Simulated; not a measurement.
# Collinear magnetic orders of EuNi5As3, part 2 of 2

A self-consistent run ends on one state, which hangs on the start. Several orders of EuNi5As3 are therefore started and their energies compared.

Plane-wave spin-polarised DFT; first run at PBEsol with U = 6 eV on Eu f; each input names its own settings.

So far. Step 3 (Order 2, typed as antiferro +−−+−+−−−+++): The run ends antiferromagnetic, with moments up to 6.88 μB; some typed moments fell under 0.15 μB. Step 4 (Start 3: antiferro +−+−++−+−−−+): The run ends antiferromagnetic, with moments up to 6.88 μB; some typed moments fell under 0.15 μB.

## (5) Start 4: antiferro +−+−+++−+−−−

Level of this step: PBEsol with U = 6 eV on Eu f; plane-wave spin-polarised DFT, collinear, default PAW files, self-consistent single point.

The density is converged from the given moments; the state reached depends on that start.

The input, input.yaml:

```yaml
crystal:
  lattice:
    - [1.85679549, -6.0500077401, 0.0]
    - [1.85679549, 6.0500077401, 0.0]
    - [0.0, 0.0, 11.7534372902]
  atoms:
    - { symbol: Eu, position: [0.66325811, 0.33674189, 0.75], spin: 7.0 }
    - { symbol: Eu, position: [0.33674189, 0.66325811, 0.25], spin: -7.0 }
    - { symbol: Ni, position: [0.69345174, 0.30654826, 0.43347675], spin: 1.0 }
    - { symbol: Ni, position: [0.30654826, 0.69345174, 0.93347675], spin: -1.0 }
    - { symbol: Ni, position: [0.5, 0.5, 0.5], spin: 1.0 }
    - { symbol: Ni, position: [0.5, 0.5, 0.0], spin: 1.0 }
    - { symbol: Ni, position: [0.04895923, 0.95104077, 0.14445839], spin: 1.0 }
    - { symbol: Ni, position: [0.95104077, 0.04895923, 0.85554161], spin: -1.0 }
    - { symbol: Ni, position: [0.95104077, 0.04895923, 0.64445839], spin: 1.0 }
    - { symbol: Ni, position: [0.69345174, 0.30654826, 0.06652325], spin: -1.0 }
    - { symbol: Ni, position: [0.30654826, 0.69345174, 0.56652325], spin: -1.0 }
    - { symbol: Ni, position: [0.04895923, 0.95104077, 0.35554161], spin: -1.0 }
    - { symbol: As, position: [0.12108835, 0.87891165, 0.9571622] }
    - { symbol: As, position: [0.61502673, 0.38497327, 0.25] }
    - { symbol: As, position: [0.12108835, 0.87891165, 0.5428378] }
    - { symbol: As, position: [0.87891165, 0.12108835, 0.4571622] }
    - { symbol: As, position: [0.38497327, 0.61502673, 0.75] }
    - { symbol: As, position: [0.87891165, 0.12108835, 0.0428378] }
magnetization:
  spin_polarized: true
kpoints:
  mp_grid: { grid: [10, 10, 4] }
hamiltonian:
  xc: pbesol
  hubbard: { sites: [{ species: Eu, l: f, u_eff: 6.0 }] }
scf:
  occupations: { method: fermi_dirac, width: 0.1 }
  lower_state_search: "off"
checkpoint:
  write: ground.run
  compress: false
  write_wavefunctions: false
  write_every: 100000
```

Launch:

```
$ dft run input.yaml --threads 32 --pin off --max-ram 143360MiB --backend cuda --events-out ev --progress --plain --runs-dir out
```

Numbers of over 12 decimals in the logs are rounded to 6 here.

The log of the run:

```text
[...]
Crystal: 18 atoms, lattice volume = 264.067 Å³
Basis set: ecut = 420 eV, 5173 PW (Γ)
Bands: 197, of which v1, the nominal top of the filled ones, is band 152 counted from 1 (151 counted from 0)
Symmetry: 2 space group operations
[...]
k-points: 117 of 400 (time reversal used)
[...]
Free energy (F): -104266.732072 eV
[...]
Internal energy: -104266.395754 eV  (E = F + TS)
E sigma→0 (E₀):  -104266.563913 eV
Entropy (-TS):   -0.336318 eV (-18.684 meV/atom)
Fermi energy:    15.965196 eV
[...]
Occupation matrices written to <dir>
[key lines of the parts left out:]
SCF converged after 28 iterations
Magnetization: -0.0000 μB (152.0000 up, 152.0000 down)
```

Elapsed: 22 s, on 1 × NVIDIA GB200 with 32 threads of Arm Neoverse V2, shared host; peak memory 3.3 GiB; 4.4 min of CPU time.

The run ends antiferromagnetic, with moments up to 6.88 μB; some typed moments fell under 0.15 μB.

## (6) Order 5, typed as antiferro +−++−−++−−−+

Changes to input.yaml since step 5:

```diff
@@ -9,11 +9,11 @@
     - { symbol: Ni, position: [0.69345174, 0.30654826, 0.43347675], spin: 1.0 }
-    - { symbol: Ni, position: [0.30654826, 0.69345174, 0.93347675], spin: -1.0 }
-    - { symbol: Ni, position: [0.5, 0.5, 0.5], spin: 1.0 }
-    - { symbol: Ni, position: [0.5, 0.5, 0.0], spin: 1.0 }
+    - { symbol: Ni, position: [0.30654826, 0.69345174, 0.93347675], spin: 1.0 }
+    - { symbol: Ni, position: [0.5, 0.5, 0.5], spin: -1.0 }
+    - { symbol: Ni, position: [0.5, 0.5, 0.0], spin: -1.0 }
     - { symbol: Ni, position: [0.04895923, 0.95104077, 0.14445839], spin: 1.0 }
-    - { symbol: Ni, position: [0.95104077, 0.04895923, 0.85554161], spin: -1.0 }
-    - { symbol: Ni, position: [0.95104077, 0.04895923, 0.64445839], spin: 1.0 }
+    - { symbol: Ni, position: [0.95104077, 0.04895923, 0.85554161], spin: 1.0 }
+    - { symbol: Ni, position: [0.95104077, 0.04895923, 0.64445839], spin: -1.0 }
     - { symbol: Ni, position: [0.69345174, 0.30654826, 0.06652325], spin: -1.0 }
     - { symbol: Ni, position: [0.30654826, 0.69345174, 0.56652325], spin: -1.0 }
-    - { symbol: Ni, position: [0.04895923, 0.95104077, 0.35554161], spin: -1.0 }
+    - { symbol: Ni, position: [0.04895923, 0.95104077, 0.35554161], spin: 1.0 }
     - { symbol: As, position: [0.12108835, 0.87891165, 0.9571622] }
```

The log of the run:

```text
[...]
Crystal: 18 atoms, lattice volume = 264.067 Å³
Basis set: ecut = 420 eV, 5173 PW (Γ)
Bands: 197, of which v1, the nominal top of the filled ones, is band 152 counted from 1 (151 counted from 0)
Symmetry: 2 space group operations
[...]
k-points: 117 of 400 (time reversal used)
[...]
Free energy (F): -104266.732072 eV
[...]
Internal energy: -104266.395753 eV  (E = F + TS)
E sigma→0 (E₀):  -104266.563912 eV
Entropy (-TS):   -0.336318 eV (-18.684 meV/atom)
Fermi energy:    15.965201 eV
[...]
Occupation matrices written to <dir>
[key lines of the parts left out:]
SCF converged after 28 iterations
Magnetization: 0.0000 μB (152.0000 up, 152.0000 down)
```

Run time: 15 s. Hardware: 1 × NVIDIA GB200 with 32 threads; peak memory 3.3 GiB; 4.1 min of CPU time.

The run ends antiferromagnetic, with moments up to 6.88 μB; some typed moments fell under 0.15 μB.

## (7) Ranking

Lowest of the starts tried; no proof of the ground state; magnetic atoms are those with over 0.25 μB in the lowest state with moments; «order kept» is no where a typed moment turned over or fell under 0.15 μB. Ranking, by row:

```csv
typed order,final state,order kept,energy over the lowest (meV an atom),energy (meV a magnetic atom),largest moment (μB),net moment (μB a cell),atoms
antiferro +-+-++-+---+,antiferromagnetic,no,0,0,6.877,0,18
antiferro +-+-+++-+---,antiferromagnetic,no,0,0,6.877,0,18
antiferro +--+-+---+++,antiferromagnetic,no,0,0,6.877,0,18
antiferro +-++--++---+,antiferromagnetic,no,0,0,6.877,0,18
ferro ++++++++++++,ferromagnetic,no,0.046,0.411,6.877,14.12,18
```

## (8) Outcome

| Property | Result |
| --- | --- |
| lowest state found | antiferromagnetic (typed antiferro +−+−++−+−−−+) |
| largest site moment in that state | 6.88 μB |
| net moment a cell in that state | 0 μB |
| next state | ferromagnetic, 0.411 meV a magnetic atom higher |

In words: Of the runs that finished, the antiferromagnetic state from the start «antiferro +−+−++−+−−−+» lies lowest, with moments up to 6.88 μB, 0.41 meV a magnetic atom below the next, a ferromagnetic state. The two lowest states lie so close that the mesh, the functional or spin–orbit coupling could swap them. These are free energies at a smearing of 0.1 eV; extrapolated to zero width the step to the next state is 0.172 meV a magnetic atom.

Caveats: Only free energies at a smearing of 0.1 eV are compared; with states at the Fermi level the differences shift at zero width. Only 2 distinct collinear end states were compared; further patterns, canted and longer-period orders are not in the ranking. The cell is a computed entry of a database, at its computed volume; whether it is the phase that this substance takes at low temperature was not checked, so the results belong to this structure alone. The program's own search for lower states was off in the run that this rests on. The 4f shell is half filled, so it carries no orbital moment to first order.

[Logs and program files are shortened in this print: banners, set-up blocks, solver, clock and traceback lines can be left out without a mark of their own.]

[Logs are printed without paths, hosts, clocks, repeated set-up lines and the standing remarks that a program may print on its own settings, such as how far it seeks lower states.]

[Hosts, paths, dates, database ids (printed as entryN), source tags and the programs' standing remarks are cut or masked in the printed files.]

[Where a cell is said to come from a database of computed structures, the database is the Materials Project.]
